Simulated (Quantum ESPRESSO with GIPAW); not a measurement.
## Solid-state NMR of TeO2 by GIPAW

Wanted: NMR shieldings for each site of TeO2.

Method: DFT, PBEsol, plane-wave PAW (pslibrary 1.0.0 recipes), scalar-relativistic, GIPAW; a patched development version of the program, in Quantum ESPRESSO with GIPAW 8.0dev (patched build).

## 1. Set-up

It takes space group P4_12_12 (No. 92, tetragonal). Conventional cell: a = 4.796 Å, b = 4.796 Å, c = 7.626 Å, α = 90.00°, β = 90.00°, γ = 90.00°. Te has 4 O at 1.93 to 2.13 Å nearest. Nearest to O lie 2 Te at 1.93 to 2.13 Å. Farther neighbours and most contacts between anions are not listed.

The cell is an entry of the Crystallography Open Database; it need not be the form that is stable at ambient conditions.

This structure had its atoms relaxed beforehand (DFT, PBEsol, plane-wave PAW (pslibrary 1.0.0 recipes), Quantum ESPRESSO with GIPAW), starting from the database entry, since shieldings follow bond lengths closely.

## 2. The SCF step

First the ground state. The response equations take the occupied wavefunctions as exact, so conv_thr is set much tighter than for an energy. No empty states are asked for: the response is solved without them. The mesh has a spacing of 0.22 Å⁻¹ at most. The PAW files were made with ld1.x from the pslibrary 1.0.0 recipes, with GIPAW reconstruction switched on.

scf.in

```
&control
  calculation = 'scf'
  prefix = 'x'
  outdir = './tmp/'
  pseudo_dir = './'
/
&system
  ibrav = 0
  nat = 12
  ntyp = 2
  ecutwfc = 55
  ecutrho = 330
  nbnd = 36
/
&electrons
  conv_thr = 1.0d-10
  mixing_beta = 0.7
  electron_maxstep = 100
/
ATOMIC_SPECIES
  Te 127.600 Te.pbesol-n-kjpaw_psl.1.0.0-gipaw.UPF
  O 15.999 O.pbesol-n-kjpaw_psl.1.0.0-gipaw.UPF
CELL_PARAMETERS angstrom
  4.79600000 0.00000000 0.00000000
  0.00000000 4.79600000 0.00000000
  0.00000000 0.00000000 7.62600000
ATOMIC_POSITIONS crystal
  Te 0.51887799 0.48112201 0.75000000
  Te 0.98112201 0.98112201 0.50000000
  Te 0.48112201 0.51887799 0.25000000
  Te 0.01887799 0.01887799 -0.00000000
  O 0.25244981 0.13729770 0.80739673
  O 0.36270230 0.75244981 0.05739673
  O 0.74755019 0.86270230 0.30739673
  O 0.63729770 0.24755019 0.55739673
  O 0.75244981 0.36270230 0.94260327
  O 0.86270230 0.74755019 0.69260327
  O 0.24755019 0.63729770 0.44260327
  O 0.13729770 0.25244981 0.19260327
K_POINTS automatic
  6 6 4 0 0 0
```

Started as:

```bash
> mpirun -np 4 pw.x -nk 4 -in scf.in > scf.out
```

The program printed:

```text
[...]
as large as its charge; the limit is 4.5
     Functions over the limit replaced by smooth ones with the moment of the charge, as mend_augmentation asks: 2
     This moves results (see INPUT_PW). Waves and levels in the save fit builds from 8.0dev_s219 on
     using ibrav=0 with symmetry is DISCOURAGED, use correct ibrav instead

     bravais-lattice index     =            0
     lattice parameter (alat)  =       9.0631  a.u.
     unit-cell volume          =    1183.7275 (a.u.)^3
     number of atoms/cell      =           12
     number of atomic types    =            2
     number of electrons       =        72.00
     number of Kohn-Sham states=           36
     kinetic-energy cutoff     =      55.0000  Ry
     charge density cutoff     =     330.0000  Ry
     scf convergence threshold =      1.0E-10
     mixing beta               =       0.7000
     number of iterations used =            8  plain     mixing
     Exchange-correlation= SLA-PW-PSX-PSC
                           (   1   4  10   8   0   0   0)
[...]
Te                6.00   127.60000     Te( 1.00)
     O                 6.00    15.99900     O ( 1.00)

      8 Sym. Ops. (no inversion) found ( 6 have fractional translation)
[...]
number of k points=    30
[...]
Dense  grid:   119859 G-vectors     FFT dimensions: (  54,  54,  96)

     Smooth grid:    65301 G-vectors     FFT dimensions: (  48,  48,  72)

     Initial potential from superposition of free atoms

     starting charge      71.9992, renormalised to      72.0000
     Starting wfcs are   48 randomized atomic wfcs

     Self-consistent Calculation

     iteration #  1     ecut=    55.00 Ry     beta= 0.70
     Davidson diagonalization with overlap
     ethr =  1.00E-02,  avg # of iterations =  2.0

     total energy              =   -1753.12422398 Ry
     estimated scf accuracy    <       4.57828335 Ry

     iteration #  2     ecut=    55.00 Ry     beta= 0.70
     Davidson diagonalization with overlap
     ethr =  6.36E-03,  avg # of iterations =  6.8

     total energy              =   -1755.66271698 Ry
     estimated scf accuracy    <       2.42436337 Ry

     iteration #  3     ecut=    55.00 Ry     beta= 0.70
     Davidson diagonalization with overlap
     ethr =  3.37E-03,  avg # of iterations =  2.0

     total energy              =   -1755.58064170 Ry
     estimated scf accuracy    <       0.63083803 Ry

[...]
c_bands:  2 eigenvalues not converged
     c_bands:  1 eigenvalues not converged
     c_bands:  2 eigenvalues not converged
     c_bands:  3 eigenvalues not converged
     c_bands: 19 eigenvalues not converged on the other pools
[...]
total energy              =   -1756.11007670 Ry
[...]
iteration # 39     ecut=    55.00 Ry     beta= 0.70
     Davidson diagonalization with overlap
     ethr =  3.94E-13,  avg # of iterations =  8.9

     total energy              =   -1756.11007670 Ry
     estimated scf accuracy    <          1.7E-10 Ry

     iteration # 40     ecut=    55.00 Ry     beta= 0.70
     Davidson diagonalization with overlap
     ethr =  2.31E-13,  avg # of iterations =  4.8

     End of self-consistent calculation
     [one-electron energies left out]

!    total energy              =   -1756.11007670 Ry
     total all-electron energy =    -55533.627532 Ry
     estimated scf accuracy    <          3.3E-11 Ry

     The total energy is the sum of the following terms:
     one-electron contribution =     -82.60484916 Ry
     hartree contribution      =      89.35929138 Ry
     xc contribution           =    -124.85118284 Ry
     ewald contribution        =    -248.64180116 Ry
     one-center paw contrib.   =   -1389.37153491 Ry

     convergence has been achieved in  40 iterations
[...]
JOB DONE.
```

It took 6.6 min on 4 MPI ranks of Arm Neoverse V2, shared host; peak memory 1.1 GiB.

It converged in 40 cycles to an estimated accuracy of 3e-11 Ry, on 30 irreducible k-points.

## 3. Shieldings

The job finds the current that a weak uniform field induces (applied as a long wave, q_gipaw) and the field that this current makes at each nucleus. On atoms with p or d valence electrons much of the paramagnetic part arises close to the nucleus, where the PAW partial waves rebuild the true states. pawproj makes the reconstruction use the PAW data sets' own projectors.

nmr.in

```
&inputgipaw
  job = 'nmr'
  prefix = 'x'
  tmp_dir = './tmp/'
  restart_mode = 'from_scratch'
  verbosity = 'low'
  q_gipaw = 0.01
  spline_ps = .true.
  conv_threshold = 1.0d-11
  use_nmr_macroscopic_shape = .false.
  pawproj(1) = .true.
  pawproj(2) = .true.
/
```

Started as:

```bash
> mpirun -np 4 gipaw.x -in nmr.in > nmr.out
```

The program printed:

```text
[banner, memory and clock lines left out]
[a note of our patched build left out]

     Parallelizing q-star over 1 images

     IMPORTANT: XC functional enforced from input :
     Exchange-correlation= PBESOL
                           (   1   4  10   8   0   0   0)
     Any further DFT definition will be discarded
     Please, verify this is what you really want

     In Te.pbesol-n-kjpaw_psl.1.0.0-gipaw.UPF the largest augmentation function (projectors 2 and 3, L = 1) is 8.4 times
     as large as its charge; the limit is 4.5
     Functions over the limit replaced by smooth ones with the moment of the charge, as in the saved run: 2

[...]
alpha_pv=     39.2573 eV

     spline_ps is .false., expect some extrapolation errors

     q-space interpolation up to    66.00 Rydberg

     GIPAW job: nmr
     NMR macroscopic correction: no
[...]
Computing the magnetic susceptibility     isolve=0    ethr=  0.1000E-10
     Starting from scratch
     k-point #    1 of    30      pool #  1    cpu time:       1.2
[...]
End of magnetic susceptibility calculation

     f-sum rule (1st term):
           -71.1262          0.0000          0.0000
             0.0000        -71.1262          0.0000
             0.0000          0.0000        -71.2024

     f-sum rule (2nd term):
            -1.9198          0.0000          0.0000
             0.0000         -1.9198          0.0000
             0.0000          0.0000         -1.8431

     f-sum rule (should be   -73.0427):
           -73.0460          0.0000          0.0000
             0.0000        -73.0460          0.0000
             0.0000          0.0000        -73.0455

[... susceptibilities left out ...]
     Contributions to the NMR chemical shifts: -------------------------------

     Macroscopic shape contribution in ppm:                    0.00
             0.0000          0.0000          0.0000
             0.0000          0.0000          0.0000
             0.0000          0.0000          0.0000

     Core contribution in ppm:

     Atom  1  Te  pos: (  0.518878  0.481122  1.192556)  core sigma:        5552.72
     Atom  2  Te  pos: (  0.981122  0.981122  0.795038)  core sigma:        5552.72
     Atom  3  Te  pos: (  0.481122  0.518878  0.397519)  core sigma:        5552.72
     Atom  4  Te  pos: (  0.018878  0.018878  0.000000)  core sigma:        5552.72
     Atom  5  O   pos: (  0.252450  0.137298  1.283821)  core sigma:         270.50
     Atom  6  O   pos: (  0.362702  0.752450  0.091265)  core sigma:         270.50
     Atom  7  O   pos: (  0.747550  0.862702  0.488784)  core sigma:         270.50
     Atom  8  O   pos: (  0.637298  0.247550  0.886303)  core sigma:         270.50
     Atom  9  O   pos: (  0.752450  0.362702  1.498810)  core sigma:         270.50
     Atom 10  O   pos: (  0.862702  0.747550  1.101291)  core sigma:         270.50
     Atom 11  O   pos: (  0.247550  0.637298  0.703772)  core sigma:         270.50
     Atom 12  O   pos: (  0.137298  0.252450  0.306254)  core sigma:         270.50

     Bare contribution in ppm:

     Atom  1  Te  pos: (  0.518878  0.481122  1.192556)  bare sigma:         -11.18
[...]
Atom  2  Te  pos: (  0.981122  0.981122  0.795038)  bare sigma:         -11.18
[...]
Atom  3  Te  pos: (  0.481122  0.518878  0.397519)  bare sigma:         -11.18
[...]
Atom  4  Te  pos: (  0.018878  0.018878  0.000000)  bare sigma:         -11.18
[...]
Atom  5  O   pos: (  0.252450  0.137298  1.283821)  bare sigma:           0.03
[...]
Atom  6  O   pos: (  0.362702  0.752450  0.091265)  bare sigma:           0.03
[...]
Atom  7  O   pos: (  0.747550  0.862702  0.488784)  bare sigma:           0.03
[...]
Atom  8  O   pos: (  0.637298  0.247550  0.886303)  bare sigma:           0.03
[...]
Atom  9  O   pos: (  0.752450  0.362702  1.498810)  bare sigma:           0.03
[...]
Atom 10  O   pos: (  0.862702  0.747550  1.101291)  bare sigma:           0.03
[...]
Atom 11  O   pos: (  0.247550  0.637298  0.703772)  bare sigma:           0.03
[...]
Atom 12  O   pos: (  0.137298  0.252450  0.306254)  bare sigma:           0.03
[...]
Diamagnetic contribution in ppm:

     Atom  1  Te  pos: (  0.518878  0.481122  1.192556)  dia sigma:         -10.66
[...]
Atom  2  Te  pos: (  0.981122  0.981122  0.795038)  dia sigma:         -10.66
[...]
Atom  3  Te  pos: (  0.481122  0.518878  0.397519)  dia sigma:         -10.66
[...]
Atom  4  Te  pos: (  0.018878  0.018878  0.000000)  dia sigma:         -10.66
[...]
Atom  5  O   pos: (  0.252450  0.137298  1.283821)  dia sigma:          16.99
[...]
Atom  6  O   pos: (  0.362702  0.752450  0.091265)  dia sigma:          16.99
[...]
Atom  7  O   pos: (  0.747550  0.862702  0.488784)  dia sigma:          16.99
[...]
Atom  8  O   pos: (  0.637298  0.247550  0.886303)  dia sigma:          16.99
[...]
Atom  9  O   pos: (  0.752450  0.362702  1.498810)  dia sigma:          16.99
[...]
Atom 10  O   pos: (  0.862702  0.747550  1.101291)  dia sigma:          16.99
[...]
Atom 11  O   pos: (  0.247550  0.637298  0.703772)  dia sigma:          16.99
[...]
Atom 12  O   pos: (  0.137298  0.252450  0.306254)  dia sigma:          16.99
[...]
Paramagnetic contribution in ppm:

     Atom  1  Te  pos: (  0.518878  0.481122  1.192556)  para sigma:       -4584.99
[...]
Atom  2  Te  pos: (  0.981122  0.981122  0.795038)  para sigma:       -4584.99
[...]
Atom  3  Te  pos: (  0.481122  0.518878  0.397519)  para sigma:       -4584.99
[...]
Atom  4  Te  pos: (  0.018878  0.018878  0.000000)  para sigma:       -4584.99
[...]
Atom  5  O   pos: (  0.252450  0.137298  1.283821)  para sigma:         -49.14
[...]
Atom  6  O   pos: (  0.362702  0.752450  0.091265)  para sigma:         -49.14
[...]
Atom  7  O   pos: (  0.747550  0.862702  0.488784)  para sigma:         -49.14
[...]
Atom  8  O   pos: (  0.637298  0.247550  0.886303)  para sigma:         -49.14
[...]
Atom  9  O   pos: (  0.752450  0.362702  1.498810)  para sigma:         -49.14
[...]
Atom 10  O   pos: (  0.862702  0.747550  1.101291)  para sigma:         -49.14
[...]
Atom 11  O   pos: (  0.247550  0.637298  0.703772)  para sigma:         -49.14
[...]
Atom 12  O   pos: (  0.137298  0.252450  0.306254)  para sigma:         -49.14
[...]
Paramagnetic US occ-occ contribution in ppm:

     Atom  1  Te  pos: (  0.518878  0.481122  1.192556)  para_oo sigma:         -11.06
[...]
Atom  2  Te  pos: (  0.981122  0.981122  0.795038)  para_oo sigma:         -11.06
[...]
Atom  3  Te  pos: (  0.481122  0.518878  0.397519)  para_oo sigma:         -11.06
[...]
Atom  4  Te  pos: (  0.018878  0.018878  0.000000)  para_oo sigma:         -11.06
[...]
Atom  5  O   pos: (  0.252450  0.137298  1.283821)  para_oo sigma:          -3.63
[...]
Atom  6  O   pos: (  0.362702  0.752450  0.091265)  para_oo sigma:          -3.63
[...]
Atom  7  O   pos: (  0.747550  0.862702  0.488784)  para_oo sigma:          -3.63
[...]
Atom  8  O   pos: (  0.637298  0.247550  0.886303)  para_oo sigma:          -3.63
[...]
Atom  9  O   pos: (  0.752450  0.362702  1.498810)  para_oo sigma:          -3.63
[...]
Atom 10  O   pos: (  0.862702  0.747550  1.101291)  para_oo sigma:          -3.63
[...]
Atom 11  O   pos: (  0.247550  0.637298  0.703772)  para_oo sigma:          -3.63
[...]
Atom 12  O   pos: (  0.137298  0.252450  0.306254)  para_oo sigma:          -3.63
[...]
Paramagnetic US L_R Q_R contribution in ppm:

     Atom  1  Te  pos: (  0.518878  0.481122  1.192556)  para_lq sigma:         509.41
[...]
Atom  2  Te  pos: (  0.981122  0.981122  0.795038)  para_lq sigma:         509.41
[...]
Atom  3  Te  pos: (  0.481122  0.518878  0.397519)  para_lq sigma:         509.41
[...]
Atom  4  Te  pos: (  0.018878  0.018878  0.000000)  para_lq sigma:         509.41
[...]
Atom  5  O   pos: (  0.252450  0.137298  1.283821)  para_lq sigma:        -222.11
[...]
Atom  6  O   pos: (  0.362702  0.752450  0.091265)  para_lq sigma:        -222.11
[...]
Atom  7  O   pos: (  0.747550  0.862702  0.488784)  para_lq sigma:        -222.11
[...]
Atom  8  O   pos: (  0.637298  0.247550  0.886303)  para_lq sigma:        -222.11
[...]
Atom  9  O   pos: (  0.752450  0.362702  1.498810)  para_lq sigma:        -222.11
[...]
Atom 10  O   pos: (  0.862702  0.747550  1.101291)  para_lq sigma:        -222.11
[...]
Atom 11  O   pos: (  0.247550  0.637298  0.703772)  para_lq sigma:        -222.11
[...]
Atom 12  O   pos: (  0.137298  0.252450  0.306254)  para_lq sigma:        -222.11
[...]
Total NMR chemical shifts in ppm: ---------------------------------------
     (adopting the Simpson convention for anisotropy and asymmetry)-----------

     Atom  1  Te  pos: (  0.518878  0.481122  1.192556)  Total sigma:        1444.24
          1476.0498       -370.6858        141.1064
          -370.6858       1476.0498        141.1064
           108.1428        108.1428       1380.6094

     Te      1    anisotropy:   -637.29    eta:    0.8947
[...]
Atom  2  Te  pos: (  0.981122  0.981122  0.795038)  Total sigma:        1444.24
[... its tensor is left out ...]
     Atom  3  Te  pos: (  0.481122  0.518878  0.397519)  Total sigma:        1444.24
[... its tensor is left out ...]
     Atom  4  Te  pos: (  0.018878  0.018878  0.000000)  Total sigma:        1444.24
[... its tensor is left out ...]
     Atom  5  O   pos: (  0.252450  0.137298  1.283821)  Total sigma:          12.65
            23.1771         -2.8410        -15.3106
             3.5071         26.1571        -23.3790
           -20.0617        -35.5756        -11.3964

     O       5    anisotropy:    -66.86    eta:    0.5069
[...]
Atom  6  O   pos: (  0.362702  0.752450  0.091265)  Total sigma:          12.65
[... its tensor is left out ...]
     Atom  7  O   pos: (  0.747550  0.862702  0.488784)  Total sigma:          12.65
[... its tensor is left out ...]
     Atom  8  O   pos: (  0.637298  0.247550  0.886303)  Total sigma:          12.65
[... its tensor is left out ...]
     Atom  9  O   pos: (  0.752450  0.362702  1.498810)  Total sigma:          12.65
[... its tensor is left out ...]
     Atom 10  O   pos: (  0.862702  0.747550  1.101291)  Total sigma:          12.65
[... its tensor is left out ...]
     Atom 11  O   pos: (  0.247550  0.637298  0.703772)  Total sigma:          12.65
[... its tensor is left out ...]
     Atom 12  O   pos: (  0.137298  0.252450  0.306254)  Total sigma:          12.65
[... its tensor is left out ...]
```

Run time: 35 min. Hardware: 4 MPI ranks; peak memory 0.56 GiB; 2.3 h of CPU time.

The f-sum rule is met to 0.0033 of 73.0 (0.005 %). Converged shieldings require that this miss be small, but a small miss does not prove them. This build smooths some augmentation functions of the files as it reads them, which, it says, moves results; by how much was not measured here.

From the symmetric part of each tensor, with principal values σ11 ≤ σ22 ≤ σ33: σ_iso is their mean, the span is σ33 − σ11 and the skew 3(σ_iso − σ22)/span. (gipaw.x prints an anisotropy in another convention.)

```
site  atom no.  atoms in cell  σ_iso (ppm)  span (ppm)   skew
  Te         1              4         1444         827  -0.08
   O         5              8         12.6        78.2  -0.42
```

The macroscopic shape term is switched off. For a spherical sample the valence susceptibility of this run would add about 7 ppm to every site, a rough estimate, since the susceptibility converges slowly and lacks part of the PAW terms. Differences within the crystal don't depend on it, but shieldings of different compounds can't be compared to better than a few ppm without it.

In this run the largest span among the lighter atoms is that of O (site symmetry 1), with principal values -31.9, 23.6 and 46.2 ppm.

How the isotropic values are made up (ppm). The core part is that of the free atom's core; bare is the current of the smooth valence states; the last two are what the PAW spheres add to the diamagnetic and the paramagnetic current:

```
site    core   bare  reconstruction, dia  reconstruction, para
  Te  5552.7  -11.2                -10.7               -4086.6
   O   270.5    0.0                 17.0                -274.9
```

17O also has a quadrupolar coupling here. It is not given: on PAW files the efg job of this gipaw.x leaves out the augmentation charge of neighbouring atoms and can miss by tens of per cent.

## 4. Sites, surroundings and shifts

Covalently bonded atoms count as neighbours within 1.18 times the sum of their radii. Otherwise a cation's neighbours lie within 1.2 times its shortest bond (1.3 for large cations, each anion's radius taken off where they differ), and an anion's are the cations that count it.

```
site  atom no.  atoms in cell  surroundings     bonds (Å)  σ_iso (ppm)
  Te         1              4          TeO4  1.93 to 2.13         1444
   O         5              8  bound to Te2  1.93 to 2.13         12.6
```

Simulated spectrum: 125Te static powder, 7.05 T (95.5 MHz), lines broadened by 17 ppm; the axis counts ppm from the isotropic position of Te, as −Δσ; rigid lattice, with dipolar and J couplings left out.

offset (ppm), intensity and a bar:
```
      524       0.00 
      492       0.00 
      460       0.00 
      429       0.10 ###
      399       0.32 ##########
      367       0.34 ##########
      336       0.35 ###########
      306       0.36 ###########
      274       0.38 ###########
      243       0.39 ############
      213       0.41 ############
      181       0.43 #############
      150       0.45 ##############
      118       0.48 ##############
       88       0.52 ###############
       57       0.57 #################
       25       0.65 ###################
       -5       0.81 ########################
      -22       1.00 ##############################
      -37       0.85 #########################
      -68       0.66 ####################
      -98       0.58 #################
     -130       0.52 ################
     -161       0.49 ###############
     -193       0.46 ##############
     -223       0.44 #############
     -254       0.42 ############
     -286       0.40 ############
     -316       0.38 ############
     -347       0.37 ###########
     -379       0.35 ###########
     -409       0.08 ##
     -440       0.00 
     -472       0.00 
     -502       0.00
```

Most prominent maxima (ppm: height): -22: 1.00.

## 5. Results

| Property | Result |
| --- | --- |
| 17O shielding without shape term | 12.6 ppm |
| 125Te shielding without shape term | 1444 ppm |

17O has one site (bound to Te2), with isotropic shielding 12.6 ppm (shape term left out). A shift needs a reference, δ = σ_ref − σ, fixed on measured compounds; for 17O of this kind at this level too few were at hand, or they scattered too widely about a line, so none is given. No sound run at another cutoff or mesh is at hand, so convergence rests on the f-sum rule and on experience with these files. Spin-orbit coupling is missing, which matters for Te and for the light atoms bound to such centres. The scalar-relativistic files are used with non-relativistic response operators, which weighs most on the heavy atoms' own shieldings. This build of gipaw.x prints that it is not audited and that its numbers are no references by themselves. It also reports spline_ps as false although the input sets it; why was not traced. pw.x warned of eigenvalues not converged in some cycles of 1 ground-state run, which then met the threshold.

[Banner, clock, file and message-heading lines were taken out of the pw.x and gipaw.x logs.]

[Logs are printed without paths, hosts, clocks, repeated set-up lines and the standing remarks that a program may print on its own settings, such as how far it seeks lower states.]

[Hosts, paths, dates, database ids (printed as entryN), source tags and the programs' standing remarks are cut or masked in the printed files.]

[Where no reference line passes its bar on scatter, no shift is given, so a measured shift of this compound may stand uncompared.]
